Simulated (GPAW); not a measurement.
# AlN: what the settings do to the optical spectrum, part 2 of 2

How far do the settings move the optical read-outs of AlN? The cell comes from an older database entry, whose edges can differ from later determinations, mostly by under a per cent.

GPAW 26.7.0; DFT, PBE, plane-wave PAW (GPAW data sets), scalar-relativistic, RPA, optical limit.

So far, electronic dielectric constant ε∞, mean over x, y and z (by symmetry where fewer were run): step 4 (dielectric function, RPA) 4.35.

The database entry behind the starting cell differs from later determinations by our own check (inner coordinate u about 0.002 short), so it need not match the best structure at ambient conditions.

## (8) Scissors of 1.6 eV

df.py reads:

```python
from gpaw.response.df import DielectricFunction

df = DielectricFunction('full.gpw', frequencies={'type': 'nonlinear', 'domega0': 0.03, 'omega2': 8},
                        ecut=50,
                        eta=0.15,
                        nbands=30,
                        eshift=1.6,
                        txt='df.txt')
for direction in ['x', 'z']:
    df.get_dielectric_function(xc='RPA', direction=direction, filename=f'df_{direction}.csv')
```

On the command line:

```
$ OMP_NUM_THREADS=1 python df.py
```

Numbers of over 12 decimals in the logs are rounded to 6 here.

What it wrote:

```text
Using integrator: PointIntegrator
NonLinearFrequencyDescriptor(from 0.000 to 47.611 eV, 459 points)
Nonperiodic BCs:  [False False False]
Using integrator: PointIntegrator
NonLinearFrequencyDescriptor(from 0.000 to 47.611 eV, 459 points)
Nonperiodic BCs:  [False False False]

Calculating chi0 body with:
    Ground state adapter containing:
    Number of spins: 1
    Number of kpoints: 864
    Number of irreducible kpoints: 100
    Number of completely occupied states: 8
    Number of partially occupied states: 8

    Linear response parametrization:
    q_c: [0.0, 0.0, 0.0]
[...]
Calculating chi0 optical extensions with:
    Ground state adapter containing:
    Number of spins: 1
    Number of kpoints: 864
    Number of irreducible kpoints: 100
    Number of completely occupied states: 8
    Number of partially occupied states: 8

    Linear response parametrization:
    Number of frequency points: 459
    Planewave cutoff: 50.0
    Number of bands: 30
    Number of planewaves: 35
    Broadening (eta): 0.15
Integrating chi0 head and wings.

Symmetries of q_c:
    Direct symmetries (Uq -> q): 6
    Indirect symmetries (TUq -> q): 6
In total 12 allowed symmetries.

100 groups of equivalent kpoints. 88.425926% reduction.

Integral kind: spectral function wings
```

Wall time 8.1 s (1 thread of Intel Xeon Platinum 8488C (Sapphire Rapids), shared host); peak memory 0.23 GiB.

This step gave:

* electronic dielectric constant ε∞, mean over x, y and z (by symmetry where fewer were run): 3.851
* main peak of Im epsilon, first axis: 9.530 eV

The runs together, line E ∥ x. Table of Im ε, E ∥ x by photon energy; read off at these points:

| photon energy (eV) | base run | scissors of 1.6 eV |
| --- | --- | --- |
| 0.00 | 0 | 0 |
| 0.50 | 0.00697 | 0.00392 |
| 1.00 | 0.0144 | 0.00798 |
| 1.50 | 0.0227 | 0.0124 |
| 2.00 | 0.0327 | 0.0172 |
| 2.50 | 0.0455 | 0.0228 |
| 3.00 | 0.0637 | 0.0296 |
| 3.50 | 0.0937 | 0.0381 |
| 4.00 | 0.173 | 0.0493 |
| 4.50 | 0.414 | 0.0653 |
| 5.00 | 0.916 | 0.0913 |
| 5.50 | 1.18 | 0.151 |
| 6.00 | 2.66 | 0.406 |
| 6.50 | 4.19 | 0.925 |
| 7.00 | 5.80 | 1.19 |
| 7.50 | 6.91 | 2.34 |
| 7.91 | 8.06 | 3.17 |
| 8.00 | 7.85 | 3.57 |
| 8.50 | 6.60 | 5.64 |
| 8.58 | 6.71 | 5.74 |
| 9.00 | 4.81 | 6.34 |
| 9.50 | 3.95 | 8.03 |
| 10.00 | 3.59 | 6.06 |
| 10.50 | 3.45 | 5.19 |
| 10.88 | 4.38 | 3.89 |
| 11.00 | 3.97 | 4.01 |
| 11.50 | 3.70 | 3.75 |
| 12.00 | 3.86 | 3.49 |
| 12.50 | 4.48 | 4.35 |
| 12.59 | 4.50 | 4.04 |
| 13.00 | 4.08 | 3.53 |
| 13.50 | 3.43 | 3.95 |

ε∞ goes from 4.35 to 3.85 and the main peak goes from 7.93 to 9.53 eV, at about the same cost with the bands' step included (this step alone took 8.1 s, against 8.1 s).

## (9) Scissors of 2 eV

Edit df.py of step 8 so:

```diff
@@ -6,3 +6,3 @@
                         nbands=30,
-                        eshift=1.6,
+                        eshift=2.0,
                         txt='df.txt')
```

On the command line:

```
$ OMP_NUM_THREADS=1 python df.py
```

What it wrote:

```text
Using integrator: PointIntegrator
NonLinearFrequencyDescriptor(from 0.000 to 47.611 eV, 459 points)
Nonperiodic BCs:  [False False False]
Using integrator: PointIntegrator
NonLinearFrequencyDescriptor(from 0.000 to 47.611 eV, 459 points)
Nonperiodic BCs:  [False False False]

Calculating chi0 body with:
    Ground state adapter containing:
    Number of spins: 1
    Number of kpoints: 864
    Number of irreducible kpoints: 100
    Number of completely occupied states: 8
    Number of partially occupied states: 8

    Linear response parametrization:
    q_c: [0.0, 0.0, 0.0]
[...]
Calculating chi0 optical extensions with:
    Ground state adapter containing:
    Number of spins: 1
    Number of kpoints: 864
    Number of irreducible kpoints: 100
    Number of completely occupied states: 8
    Number of partially occupied states: 8

    Linear response parametrization:
    Number of frequency points: 459
    Planewave cutoff: 50.0
    Number of bands: 30
    Number of planewaves: 35
    Broadening (eta): 0.15
Integrating chi0 head and wings.

Symmetries of q_c:
    Direct symmetries (Uq -> q): 6
    Indirect symmetries (TUq -> q): 6
In total 12 allowed symmetries.

100 groups of equivalent kpoints. 88.425926% reduction.

Integral kind: spectral function wings
```

It took 8 s on 1 thread; peak memory 0.23 GiB.

Read-outs, printed or worked out from the files:

| Property | Result |
| --- | --- |
| electronic dielectric constant ε∞, mean over x, y and z (by symmetry where fewer were run) | 3.750 |
| main peak of Im epsilon, first axis | 9.931 eV |

The runs together, line E ∥ x. Im ε, E ∥ x against photon energy; read off at these points:

| photon energy (eV) | base run | scissors of 2 eV |
| --- | --- | --- |
| 0.00 | 0 | 0 |
| 0.50 | 0.00697 | 0.00346 |
| 1.00 | 0.0144 | 0.00704 |
| 1.50 | 0.0227 | 0.0109 |
| 2.00 | 0.0327 | 0.0151 |
| 2.50 | 0.0455 | 0.0198 |
| 3.00 | 0.0637 | 0.0255 |
| 3.50 | 0.0937 | 0.0324 |
| 4.00 | 0.173 | 0.0412 |
| 4.50 | 0.414 | 0.0530 |
| 5.00 | 0.916 | 0.0704 |
| 5.50 | 1.18 | 0.0997 |
| 6.00 | 2.66 | 0.179 |
| 6.50 | 4.19 | 0.418 |
| 7.00 | 5.80 | 0.924 |
| 7.50 | 6.91 | 1.18 |
| 7.91 | 8.06 | 2.37 |
| 8.00 | 7.85 | 2.66 |
| 8.50 | 6.60 | 4.20 |
| 8.58 | 6.71 | 4.73 |
| 9.00 | 4.81 | 5.82 |
| 9.50 | 3.95 | 6.92 |
| 10.00 | 3.59 | 7.85 |
| 10.50 | 3.45 | 6.60 |
| 10.88 | 4.38 | 5.22 |
| 11.00 | 3.97 | 4.82 |
| 11.50 | 3.70 | 3.96 |
| 12.00 | 3.86 | 3.61 |
| 12.50 | 4.48 | 3.45 |
| 12.59 | 4.50 | 3.59 |
| 13.00 | 4.08 | 4.00 |
| 13.50 | 3.43 | 3.71 |

ε∞ goes from 4.35 to 3.75 and the main peak goes from 7.93 to 9.93 eV, at about the same cost with the bands' step included (this step alone took 8 s, against 8.1 s).

## (10) The ladder

Times include the step that made the bands; memory is that of the last step alone.

Times are for 1 thread of Intel Xeon Platinum 8488C (Sapphire Rapids), shared host. Results by setting:

| no. | run | electronic dielectric constant ε∞, mean over x, y and z (by symmetry where fewer were run) | main peak of Im epsilon, first axis (eV) | time | memory (GiB) |
| --- | --- | --- | --- | --- | --- |
| 1 | dielectric function, RPA | 4.350 | 7.932 | 64 s | 0.23 |
| 2 | scissors of 0.4 eV | 4.208 | 8.329 | 64 s | 0.23 |
| 3 | scissors of 0.8 eV | 4.078 | 8.732 | 64 s | 0.23 |
| 4 | scissors of 1.2 eV | 3.960 | 9.131 | 64 s | 0.23 |
| 5 | scissors of 1.6 eV | 3.851 | 9.530 | 64 s | 0.23 |
| 6 | scissors of 2 eV | 3.750 | 9.931 | 63 s | 0.23 |

## (11) Results

| Property | Result |
| --- | --- |
| electronic dielectric constant ε∞, mean over x, y and z (by symmetry where fewer were run) (RPA) | 4.35 |
| main peak of Im epsilon, first axis | 7.93 eV |

What this shows: ε∞ moves most in “scissors of 2 eV” (-14 %), “scissors of 1.6 eV” (-11 %) and “scissors of 1.2 eV” (-9 %). On the mesh the gap is 4.14 eV and the least direct gap 4.14 eV. Across the runs of step 10 the electronic dielectric constant ε∞, mean over x, y and z (by symmetry where fewer were run) runs from 3.75 (scissors of 2 eV) to 4.35 (dielectric function, RPA). Excitons and phonon-assisted transitions are missing; PBE gaps are as a rule too small, which pulls the onset down and ε∞ up. The sum runs over mesh points, so small or evenly spaced maxima can still be ripples of the mesh.

[Machine, clock and banner lines and Python warnings are left out of the logs.]

[Logs are printed without paths, hosts, clocks, repeated set-up lines and the standing remarks that a program may print on its own settings, such as how far it seeks lower states.]

[Hosts, paths, dates, database ids (printed as entryN), source tags and the programs' standing remarks are cut or masked in the printed files.]
